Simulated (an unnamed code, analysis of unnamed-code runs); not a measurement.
# H_Cl in LiCl (Fm-3m), charge −1

Aim: the structure, spin and electronic states of H_Cl in LiCl (Fm-3m) with charge −1. The model is a cell of 64 host atoms with 1 Cl taken out and 1 H put in.

Method: plane-wave PAW DFT, PBE; relaxation and single points of a defect supercell at fixed charge in a uniform background, in the unnamed code.

**1. Starting point**

The cell holds 64 atoms: 32 Li, 31 Cl and 1 H. Cell: a = 10.296 Å, b = 10.296 Å, c = 10.296 Å, α = 90.0°, β = 90.0°, γ = 90.0°. It derives from LiCl (space group Fm-3m). Nearest the centre at fractional (0.250, 0.500, 0.500): H31 at 0.00 Å, Li27 at 2.57 Å, Li57 at 2.57 Å, Li25 at 2.57 Å, Li12 at 2.57 Å, Li19 at 2.57 Å, Li28 at 2.57 Å, Cl61 at 3.64 Å. The cell carries charge −1.

Known beforehand: the electronic dielectric constant, 2.95, and the static one, 15.37, from a response run on this crystal (DFPT, PBE) at that run's own cell.

The cell's shortest repeat is 10.3 Å.

The total moment is held at 1 μB.

**2. Relaxation, PBE**

Each atom starts 0.05 Å or so off its site in a random direction: a symmetric start keeps its symmetry, and would miss off-centre moves and Jahn–Teller distortions. Forces are taken at the zone centre alone. The cell holds 1 electron more than the neutral one, with a uniform background that keeps it neutral on the whole. The electron count is odd, so at least one spin is unpaired; this run locks the moment at 1 μB.

File qm1_M1.relax_smeared/input.yaml:

```yaml
crystal:
  lattice:
    - [10.29599411, 0.0, 0.0]
    - [0.0, 10.29599411, 0.0]
    - [0.0, 0.0, 10.29599411]
  atoms:
    - { symbol: Li, position: [0.0, 0.0, 0.0] }
    - { symbol: Li, position: [0.0, 0.25, 0.25] }
    - { symbol: Li, position: [0.25, 0.0, 0.25] }
    - { symbol: Li, position: [0.25, 0.25, 0.0] }
    - { symbol: Cl, position: [0.0, 0.0, 0.25] }
    - { symbol: Cl, position: [0.0, 0.25, 0.0] }
    - { symbol: Cl, position: [0.25, 0.0, 0.0] }
    - { symbol: Cl, position: [0.25, 0.25, 0.25] }
    - { symbol: Li, position: [0.0, 0.0, 0.5] }
    - { symbol: Li, position: [0.0, 0.25, 0.75] }
    - { symbol: Li, position: [0.25, 0.0, 0.75] }
    - { symbol: Li, position: [0.25, 0.25, 0.5] }
    - { symbol: Cl, position: [0.0, 0.0, 0.75] }
    - { symbol: Cl, position: [0.0, 0.25, 0.5] }
    - { symbol: Cl, position: [0.25, 0.0, 0.5] }
    - { symbol: Cl, position: [0.25, 0.25, 0.75] }
    - { symbol: Li, position: [0.0, 0.5, 0.0] }
    - { symbol: Li, position: [0.0, 0.75, 0.25] }
    - { symbol: Li, position: [0.25, 0.5, 0.25] }
    - { symbol: Li, position: [0.25, 0.75, 0.0] }
    - { symbol: Cl, position: [0.0, 0.5, 0.25] }
    - { symbol: Cl, position: [0.0, 0.75, 0.0] }
    - { symbol: Cl, position: [0.25, 0.5, 0.0] }
    - { symbol: Cl, position: [0.25, 0.75, 0.25] }
    - { symbol: Li, position: [0.0, 0.5, 0.5] }
    - { symbol: Li, position: [0.0, 0.75, 0.75] }
    - { symbol: Li, position: [0.25, 0.5, 0.75] }
    - { symbol: Li, position: [0.25, 0.75, 0.5] }
    - { symbol: Cl, position: [0.0, 0.5, 0.75] }
    - { symbol: Cl, position: [0.0, 0.75, 0.5] }
    - { symbol: H, position: [0.25, 0.5, 0.5] }
    - { symbol: Cl, position: [0.25, 0.75, 0.75] }
    - { symbol: Li, position: [0.5, 0.0, 0.0] }
    - { symbol: Li, position: [0.5, 0.25, 0.25] }
    - { symbol: Li, position: [0.75, 0.0, 0.25] }
    - { symbol: Li, position: [0.75, 0.25, 0.0] }
    - { symbol: Cl, position: [0.5, 0.0, 0.25] }
    - { symbol: Cl, position: [0.5, 0.25, 0.0] }
    - { symbol: Cl, position: [0.75, 0.0, 0.0] }
    - { symbol: Cl, position: [0.75, 0.25, 0.25] }
    - { symbol: Li, position: [0.5, 0.0, 0.5] }
    - { symbol: Li, position: [0.5, 0.25, 0.75] }
    - { symbol: Li, position: [0.75, 0.0, 0.75] }
    - { symbol: Li, position: [0.75, 0.25, 0.5] }
    - { symbol: Cl, position: [0.5, 0.0, 0.75] }
    - { symbol: Cl, position: [0.5, 0.25, 0.5] }
    - { symbol: Cl, position: [0.75, 0.0, 0.5] }
    - { symbol: Cl, position: [0.75, 0.25, 0.75] }
    - { symbol: Li, position: [0.5, 0.5, 0.0] }
    - { symbol: Li, position: [0.5, 0.75, 0.25] }
    - { symbol: Li, position: [0.75, 0.5, 0.25] }
    - { symbol: Li, position: [0.75, 0.75, 0.0] }
    - { symbol: Cl, position: [0.5, 0.5, 0.25] }
    - { symbol: Cl, position: [0.5, 0.75, 0.0] }
    - { symbol: Cl, position: [0.75, 0.5, 0.0] }
    - { symbol: Cl, position: [0.75, 0.75, 0.25] }
    - { symbol: Li, position: [0.5, 0.5, 0.5] }
    - { symbol: Li, position: [0.5, 0.75, 0.75] }
    - { symbol: Li, position: [0.75, 0.5, 0.75] }
    - { symbol: Li, position: [0.75, 0.75, 0.5] }
    - { symbol: Cl, position: [0.5, 0.5, 0.75] }
    - { symbol: Cl, position: [0.5, 0.75, 0.5] }
    - { symbol: Cl, position: [0.75, 0.5, 0.5] }
    - { symbol: Cl, position: [0.75, 0.75, 0.75] }
  host:
    repeats: [2, 2, 2]
    atoms:
      - { symbol: Li, position: [0.0, 0.0, 0.0] }
      - { symbol: Li, position: [0.0, 0.5, 0.5] }
      # ... 6 more atoms of the perfect host
total_charge: -1
basis:
  ecutwfc: 420
  xc_grid: 2
hamiltonian:
  xc: pbe
kpoints:
  mp_grid: { grid: [1, 1, 1] }
magnetization:
  spin_polarized: true
  initial_magnetization: 1
  spin_locking: { lock_magnetization: hard }
scf:
  occupations: { method: fermi_dirac, width: 0.01 }
  max_iter: 60
output:
  forces: true
  charged_corrections:
    epsilon: 2.95
    static_epsilon: 15.37
    defect_position: [0.25, 0.5, 0.5]
relax:
  f_tol: 0.01
  max_steps: 80
  random_displacement: { amplitude: 0.05, seed: 5801 }
checkpoint:
  write: "../qm1_M1.relax_smeared.run"
  compress: false
  write_wavefunctions: true
  write_every: 100000
```

Run with:

```
$ dft run input.yaml --threads 4 --pin off --max-ram 7536MiB --backend cpu --events-out ev --progress --plain --runs-dir out
```

Numbers of over 12 decimals in the logs are rounded to 6 here.

What it wrote:

```text
[... repeated set-up lines and file paths are left out, and long positions are rounded to six places ...]
Engine: dft, aarch64-unknown-linux-gnu
Pseudopotentials: kind: paw
Pseudopotential: Li, paw, valence charge 3, recommended cutoff 420 eV (normal), Li.paw
Pseudopotential: Cl, paw, valence charge 7, recommended cutoff 420 eV (normal), Cl.paw
Pseudopotential: H, paw, valence charge 1, recommended cutoff 420 eV (normal), H.paw
Functional definition: PBE
  parameter kappa = 0.804
  parameter beta = 0.066725
  exchange = pbe_x(kappa = kappa, mu = beta*pi^2/3)
  correlation = pbe_c(beta = beta)
Crystal: 64 atoms, lattice volume = 1091.453 Å³
Basis set: ecut = 420 eV, 21367 PW (Γ), exchange–correlation on 144×144×144 points (8 copies of the dense FFT grid, shifted against one another)
Bands: 222, of which v1, the nominal top of the filled ones, is band 158 counted from 1 (157 counted from 0)
Symmetry: 1 space group operations
k-points: 1
Non-local potential: Li, projectors of the file, l = 0: 3, l = 1: 2, l = 2: 1
Non-local potential: Cl, projectors of the file, l = 0: 2, l = 1: 2, l = 2: 2
Non-local potential: H, projectors of the file, l = 0: 2, l = 1: 1
PAW form: soft (Blöchl's): semilocal exchange-correlation on the pseudo side does not see the compensation charge
PAW one-centre angular grid: Li, 110 points (default); XC on 64 Gauss nodes
PAW one-centre angular grid: Cl, 110 points (default); XC on 64 Gauss nodes
PAW one-centre angular grid: H, 110 points (default); XC on 64 Gauss nodes
Starting moments: Σ|m| = 1 μB on 64 of 64 sites
Initial wavefunctions: pseudopotential atomic-orbital guess
Functional: x = pbe(κ = 0.804, μ = 0.219515), c = pbe(β = 0.066725)
SCF iter   1: F=—  HF=-40137.859664 eV  |F-HF|=—  |Δ(HF+E_count)|=         —  Δρ=1.56e-2 (↑1.38e-2 ↓1.56e-2)  dr2=1.08e1  dr2_m=1.83e-2  M=1.000 μB ∫|m|=1.000 μB  β_m=0.30  ethr=3.10e-3  ⟨swp⟩=9.0  Hψ=2366  notcnv=0  defer=86
preconditioner: auto → Kerker (q_TF=auto, 2.218 Å⁻¹)  [metal: Δε(μ)=0.018 eV  Ē_g=9.640 eV  σ=0.010 eV  W_gap=0.42  n_scr=202 (ndim 8)  ℏωp=15.5 eV  f_vac=0.000  D(μ)=41.77/eV (n_scr^D=340)]
spin=Collinear: Kerker preconditioning applied to the charge; magnetization (m = ρ↑ − ρ↓) channel mixes plain (no charge-response kernel on spin).
SCF iter   2: F=—  HF=-40136.890921 eV  |F-HF|=—  |Δ(HF+E_count)|=   9.69e-1  Δρ=1.16e-2 (↑1.02e-2 ↓1.16e-2)  dr2=6.39e0  dr2_m=7.96e-3  M=1.000 μB ∫|m|=1.004 μB  β_m=0.65  ethr=3.10e-3  ⟨swp⟩=2.0  Hψ=517  notcnv=0  defer=106
SCF iter   3: F=—  HF=-40135.401329 eV  |F-HF|=—  |Δ(HF+E_count)|=    1.49e0  Δρ=2.18e-3 (↑2.18e-3 ↓1.74e-3)  dr2=5.25e-1  dr2_m=3.04e-3  M=1.000 μB ∫|m|=1.082 μB  β_m=0.77  ethr=2.03e-3  ⟨swp⟩=3.0  Hψ=641  notcnv=0  defer=114
SCF iter   4: F=—  HF=-40135.328348 eV  |F-HF|=—  |Δ(HF+E_count)|=   7.30e-2  Δρ=1.04e-3 (↑1.04e-3 ↓8.95e-4)  dr2=9.48e-2  dr2_m=5.31e-4  M=1.000 μB ∫|m|=1.067 μB  β_m=0.88  ethr=1.67e-4  ⟨swp⟩=3.0  Hψ=536  notcnv=0  defer=114
SCF iter   5: F=—  HF=-40135.327945 eV  |F-HF|=—  |Δ(HF+E_count)|=   4.03e-4  Δρ=3.47e-4 (↑3.47e-4 ↓2.99e-4)  dr2=8.94e-3  dr2_m=2.39e-5  M=1.000 μB ∫|m|=1.051 μB  β_m=0.90  ethr=3.01e-5  ⟨swp⟩=3.0  Hψ=531  notcnv=0  defer=114
SCF iter   6: F=—  HF=-40135.328731 eV  |F-HF|=—  |Δ(HF+E_count)|=   7.87e-4  Δρ=1.01e-4 (↑1.01e-4 ↓7.28e-5)  dr2=6.67e-4  dr2_m=6.19e-6  M=1.000 μB ∫|m|=1.049 μB  β_m=0.95  ethr=2.84e-6  ⟨swp⟩=2.0  Hψ=702  notcnv=0  defer=114
SCF iter   7: F=—  HF=-40135.330081 eV  |F-HF|=—  |Δ(HF+E_count)|=   1.35e-3  Δρ=2.75e-5 (↑2.75e-5 ↓1.63e-5)  dr2=4.74e-5  dr2_m=9.95e-7  M=1.000 μB ∫|m|=1.048 μB  β_m=0.98  ethr=2.12e-7  ⟨swp⟩=2.0  Hψ=644  notcnv=0  defer=114
SCF iter   8: F=—  HF=-40135.330102 eV  |F-HF|=—  |Δ(HF+E_count)|=   2.15e-5  Δρ=1.08e-5 (↑1.08e-5 ↓5.29e-6)  dr2=6.96e-6  dr2_m=1.49e-7  M=1.000 μB ∫|m|=1.047 μB  β_m=0.99  ethr=1.50e-8  ⟨swp⟩=2.5  Hψ=571  notcnv=0  defer=114
SCF iter   9: F=—  HF=-40135.330104 eV  |F-HF|=—  |Δ(HF+E_count)|=   2.12e-6  Δρ=3.49e-6 (↑3.49e-6 ↓1.42e-6)  dr2=7.92e-7  dr2_m=1.94e-8  M=1.000 μB ∫|m|=1.047 μB  β_m=0.99  ethr=7.94e-10  ⟨swp⟩=3.5  Hψ=1075  notcnv=0
SCF iter  10: F=-40135.330105 eV  HF=-40135.330105 eV  |F-HF|=2.55e-9  |Δ(HF+E_count)|=   1.85e-7  Δρ=4.79e-7 (↑4.48e-7 ↓4.79e-7)  dr2=1.28e-8  dr2_m=1.29e-10  M=1.000 μB ∫|m|=1.047 μB  ethr=2.51e-10  ⟨swp⟩=3.0  Hψ=945  notcnv=0
SCF 1 converged in 10 iterations: F = -40135.330105 eV  dr2 = 1.28e-8
  greatest PAW one-centre occupation: 1.000 electrons in one spin orbital (limit 2), on the Li atom at site 27 (counted from 0), in its partial waves of l = 0
relax step   1: F+E_penalty+E_count = -40135.33010466 eV  Δ(F+E_penalty+E_count) = +0.000e0 eV  max|allowed force component| = 2.285e-1 eV/Å  Δτ_max = 0.0000 Å  (10 SCF iters, dr2 threshold 2.50e-6 eV, accepted)
[... the SCF cycles and remarks between the steps are left out from here to the last step ...]
relax step   2: F+E_penalty+E_count = -40135.48741555 eV  Δ(F+E_penalty+E_count) = -1.573e-1 eV  max|allowed force component| = 1.567e-1 eV/Å  Δτ_max = 0.1223 Å  (6 SCF iters, dr2 threshold 3.26e-6 eV, accepted)
relax step   3: F+E_penalty+E_count = -40135.62140896 eV  Δ(F+E_penalty+E_count) = -1.340e-1 eV  max|allowed force component| = 7.747e-2 eV/Å  Δτ_max = 0.1808 Å  (6 SCF iters, dr2 threshold 1.54e-6 eV, accepted)
relax step   4: F+E_penalty+E_count = -40135.63292469 eV  Δ(F+E_penalty+E_count) = -1.152e-2 eV  max|allowed force component| = 1.225e-1 eV/Å  Δτ_max = 0.1955 Å  (6 SCF iters, dr2 threshold 1.47e-6 eV, accepted)
relax step   5: F+E_penalty+E_count = -40135.64728715 eV  Δ(F+E_penalty+E_count) = -1.436e-2 eV  max|allowed force component| = 1.130e-1 eV/Å  Δτ_max = 0.0360 Å  (5 SCF iters, dr2 threshold 3.66e-6 eV, accepted)
relax step   6: F+E_penalty+E_count = -40135.69797503 eV  Δ(F+E_penalty+E_count) = -5.069e-2 eV  max|allowed force component| = 8.444e-2 eV/Å  Δτ_max = 0.1634 Å  (5 SCF iters, dr2 threshold 1.09e-5 eV, accepted)
relax step   7: F+E_penalty+E_count = -40135.72601621 eV  Δ(F+E_penalty+E_count) = -2.804e-2 eV  max|allowed force component| = 6.375e-2 eV/Å  Δτ_max = 0.1583 Å  (7 SCF iters, dr2 threshold 3.98e-6 eV, accepted)
relax step   8: F+E_penalty+E_count = -40135.74076180 eV  Δ(F+E_penalty+E_count) = -1.475e-2 eV  max|allowed force component| = 2.113e-1 eV/Å  Δτ_max = 0.1944 Å  (7 SCF iters, dr2 threshold 2.27e-6 eV, accepted)
relax step   9: F+E_penalty+E_count = -40135.80645312 eV  Δ(F+E_penalty+E_count) = -6.569e-2 eV  max|allowed force component| = 3.329e-1 eV/Å  Δτ_max = 0.1977 Å  (6 SCF iters, dr2 threshold 2.54e-5 eV, accepted)
[...]
relax step  27: F+E_penalty+E_count = -40136.05162942 eV  Δ(F+E_penalty+E_count) = -2.635e-2 eV  max|allowed force component| = 1.381e-1 eV/Å  Δτ_max = 0.1949 Å  (7 SCF iters, dr2 threshold 6.21e-6 eV, accepted)
relax step  28: F+E_penalty+E_count = -40136.08648915 eV  Δ(F+E_penalty+E_count) = -3.486e-2 eV  max|allowed force component| = 1.613e-1 eV/Å  Δτ_max = 0.1284 Å  (5 SCF iters, dr2 threshold 1.91e-5 eV, accepted)
relax step  29: F+E_penalty+E_count = -40136.13151283 eV  Δ(F+E_penalty+E_count) = -4.502e-2 eV  max|allowed force component| = 8.652e-2 eV/Å  Δτ_max = 0.1916 Å  (5 SCF iters, dr2 threshold 2.60e-5 eV, accepted)
relax step  30: F+E_penalty+E_count = -40136.14401110 eV  Δ(F+E_penalty+E_count) = -1.250e-2 eV  max|allowed force component| = 1.084e-1 eV/Å  Δτ_max = 0.1969 Å  (7 SCF iters, dr2 threshold 2.15e-6 eV, accepted)
relax step  31: F+E_penalty+E_count = -40136.15879446 eV  Δ(F+E_penalty+E_count) = -1.478e-2 eV  max|allowed force component| = 1.838e-2 eV/Å  Δτ_max = 0.0704 Å  (6 SCF iters, dr2 threshold 3.38e-6 eV, accepted)
relax step  32: F+E_penalty+E_count = -40136.15961015 eV  Δ(F+E_penalty+E_count) = -8.157e-4 eV  max|allowed force component| = 1.163e-2 eV/Å  Δτ_max = 0.0239 Å  (7 SCF iters, accepted)
SCF iter   1: F=—  HF=-40136.158827 eV  |F-HF|=—  |Δ(HF+E_count)|=         —  Δρ=1.17e-4 (↑1.07e-4 ↓1.17e-4)  dr2=4.30e-4  dr2_m=2.43e-6  M=1.000 μB ∫|m|=1.039 μB  β_m=0.30  ethr=2.18e-6  ⟨swp⟩=5.5  Hψ=1122  notcnv=0  defer=116
SCF iter   2: F=—  HF=-40136.158803 eV  |F-HF|=—  |Δ(HF+E_count)|=   2.49e-5  Δρ=8.37e-5 (↑7.67e-5 ↓8.37e-5)  dr2=2.20e-4  dr2_m=1.41e-6  M=1.000 μB ∫|m|=1.038 μB  β_m=0.65  ethr=1.37e-7  ⟨swp⟩=2.0  Hψ=515  notcnv=0  defer=116
SCF iter   3: F=—  HF=-40136.158816 eV  |F-HF|=—  |Δ(HF+E_count)|=   1.37e-5  Δρ=8.28e-6 (↑8.28e-6 ↓7.76e-6)  dr2=3.98e-6  dr2_m=2.61e-8  M=1.000 μB ∫|m|=1.038 μB  β_m=0.78  ethr=7.00e-8  ⟨swp⟩=2.0  Hψ=551  notcnv=0  defer=116
SCF iter   4: F=—  HF=-40136.159816 eV  |F-HF|=—  |Δ(HF+E_count)|=   1.00e-3  Δρ=2.32e-6 (↑2.14e-6 ↓2.32e-6)  dr2=2.52e-7  dr2_m=1.63e-9  M=1.000 μB ∫|m|=1.038 μB  β_m=0.89  ethr=1.26e-9  ⟨swp⟩=2.0  Hψ=544  notcnv=0  defer=116
iter 5 did not close the SCF: its close was put off for a magnetic moment that had not settled (scf_convergence_deferred on its scf_iter line)
SCF iter   5: F=-40136.159816 eV  HF=-40136.159816 eV  |F-HF|=3.75e-9  |Δ(HF+E_count)|=   1.26e-7  Δρ=5.65e-7 (↑5.65e-7 ↓5.40e-7)  dr2=1.46e-8  dr2_m=5.22e-10  M=1.000 μB ∫|m|=1.038 μB  β_m=0.88  ethr=3.17e-11  ⟨swp⟩=3.5  Hψ=1031  notcnv=0
SCF iter   6: F=-40136.159816 eV  HF=-40136.159816 eV  |F-HF|=4.66e-10  |Δ(HF+E_count)|=   8.45e-9  Δρ=2.07e-7 (↑2.07e-7 ↓1.35e-7)  dr2=1.95e-9  dr2_m=7.77e-11  M=1.000 μB ∫|m|=1.038 μB  ethr=4.65e-12  ⟨swp⟩=1.0  Hψ=991  notcnv=0
SCF 33 converged in 6 iterations: F = -40136.159816 eV  dr2 = 1.95e-9
relax step  33: F+E_penalty+E_count = -40136.15981599 eV  Δ(F+E_penalty+E_count) = -2.058e-4 eV  max|allowed force component| = 6.195e-3 eV/Å  Δτ_max = 0.0079 Å  (6 SCF iters, accepted)
NSCF: frozen V_eff on 1 k-points
the band table was solved once a step of the walk had ended and its energy, with any forces and stress, was formed, with the checks that follow a solve (2141 applications of the Hamiltonian). They found nothing against the state; [...]
SCF converged after 6 iterations
Stability checked in part: among states of this total moment the steps that led to this state did not find it unstable. No probe was made; neither looks for a lower state of another moment (fixed_total_moment; see scf.lower_state_search)
Magnetization: 1.0000 μB (158.0000 up, 157.0000 down)
Absolute magnetization: 1.0383 μB (∫|ρ↑−ρ↓|, with the PAW one-centre terms)
Spin contamination: 0.0017 ħ² per cell (⟨S²⟩ above its minimum at these occupations)
Per-site moments (μB) at R_I (Å): [(4.5325616839066456e-5, 1.049292), (0.000190133, 1.060425), (0.000122053, 1.007991), [... 61 left out ...]
Free energy (F): -40136.159816 eV
Harris-Foulkes:  -40136.159816 eV  (|F-HF|=4.66e-10)
Internal energy: -40136.159816 eV  (E = F + TS)
E sigma→0 (E₀):  -40136.159816 eV
Fermi energy:    6.850983 (↑ 7.038320, ↓ 4.818926) eV
--- Per-component energies (eV) ---
  E_band       = -3352.071020
  E_kinetic    = 5742.038595
  E_local      = -10544.017811  (includes V_loc(G=0)·N_el)
  E_nonlocal   = -177.553266
  E_hartree    = 3111.067309
  E_xc         = -3705.605833
  E_vxc        = -4279.320798  (∫ρ·V_xc dr)
  E_paw        = -21114.956331  (= ΣΔE_a)
  E_vpaw       = -315.354082  (= ΣTr[D̂ρ^β])
  E_aug_tail   = 0.001851  (compensation charges beyond the density's cutoff)
  E_ewald      = -13447.134330
  E_smearing   = -0.000000  (= −TS)
  E_closure    = -0.000000  (closes the sum)
  E_deformation_potential = -11.083108  (in the stress; not in F)
  Σ components = -40136.159816   (vs F -40136.159816, Δ=0.00e0)
--- Forces (eV/Å), atoms counted from 1 ---
  atom   1  Li    -0.00092272    -0.00065205     0.00094040
  atom   2  Li    -0.00144080    -0.00437702    -0.00192140
  [... 9 atoms left out ...]
  atom  12  Li    -0.00244758    -0.00212191    -0.00241727
  [... 6 atoms left out ...]
  atom  19  Li    -0.00070426     0.00087987    -0.00262870
  [... 5 atoms left out ...]
  atom  25  Li    -0.00103459     0.00041595    -0.00178789
  [... 1 atom left out ...]
  atom  27  Li    -0.00003301     0.00028512     0.00362791
  atom  28  Li    -0.00250978     0.00272590    -0.00395424
  [... 1 atom left out ...]
  atom  30  Cl     0.00382187    -0.00619556     0.00113028
  atom  31  H      0.00267685    -0.00064550     0.00196487
  atom  32  Cl    -0.00013729    -0.00376161    -0.00220907
  [... 20 atoms left out ...]
  atom  53  Cl    -0.00200133    -0.00047379     0.00339554
  [... 3 atoms left out ...]
  atom  57  Li     0.00313216     0.00124372     0.00024807
  [... 7 atoms left out ...]
  max |Σ_I F_I| component: 2.09e-4 eV/Å
--- Charged-cell corrections in eV (Makov–Payne, q = -1.000 e, ε = 15.370) ---
  F (periodic)     = -40136.159816  (uncorrected; the corrections below are reported, never added to it)
  E_corr1          = +0.129088  (monopole, q²α_M/2εL)
  F Makov-Payne    = -40136.030728  (F + E_corr1; no measured alignment; for a localised charge, not one spread in a band: unchecked)
  no potential alignment in this run, which stands beside a crystal: run the host's input off dft write-host-input, and read the two finished runs by dft place-levels (neither reads a slab, a wire or a sheet, whose cell leaves a vacuum)
--- Band table (eV) ---
  k-point 0 ↑: bands = ["-42.2262", "-42.2247", "-42.1918", "-42.1908", [... 214 left out ...] "11.4085", "11.4644", "11.4725", "11.4763"]
  k-point 0 ↓: bands = ["-42.2260", "-42.2245", "-42.1915", "-42.1906", [... 214 left out ...] "11.4136", "11.4668", "11.4765", "11.4897"]
--- Relaxed structure (33 steps of the walk, 31 accepted, 0 SCFs on fresh bases) ---
  F+E_penalty+E_count = -40136.15981599 eV   max|allowed force component| = 6.195e-3 eV/Å
  atoms:
    - { symbol: Li, position: [0.005019, -4.7278294228902896e-5, -0.000789] }
    - { symbol: Li, position: [0.000498, 0.249602, 0.249782] }
    [... 9 atoms left out ...]
    - { symbol: Li, position: [0.239697, 0.345817, 0.489229] }
    [... 6 atoms left out ...]
    - { symbol: Li, position: [0.224726, 0.499982, 0.252043] }
    [... 5 atoms left out ...]
    - { symbol: Li, position: [0.002265, 0.499972, 0.474351] }
    [... 1 atom left out ...]
    - { symbol: Li, position: [0.269633, 0.499849, 0.754171] }
    - { symbol: Li, position: [0.239854, 0.654114, 0.489452] }
    [... 1 atom left out ...]
    - { symbol: Cl, position: [0.002809, 0.744084, 0.499350] }
    - { symbol: H, position: [0.175044, 0.500026, 0.424880] }
    - { symbol: Cl, position: [0.253506, 0.749486, 0.757078] }
    [... 20 atoms left out ...]
    - { symbol: Cl, position: [0.501612, 0.499929, 0.253354] }
    [... 3 atoms left out ...]
    - { symbol: Li, position: [0.504833, 0.499797, 0.518654] }
    [... 7 atoms left out ...]
```

It took 4 min on 4 threads of Arm Neoverse V2, shared host; peak memory 1.6 GiB.

(Continued in part 2 of 3.)

[Logs are printed without paths, hosts, clocks, repeated set-up lines and the standing remarks that a program may print on its own settings, such as how far it seeks lower states.]

[Hosts, paths, dates, database ids (printed as entryN), source tags and the programs' standing remarks are cut or masked in the printed files.]

[A defect's name tells the site on which it was built; relaxed atoms can leave that site.]

[For some hosts the program warned that the k-mesh of the response run may be too coarse for force constants and the static dielectric constant; such warnings are not shown here.]
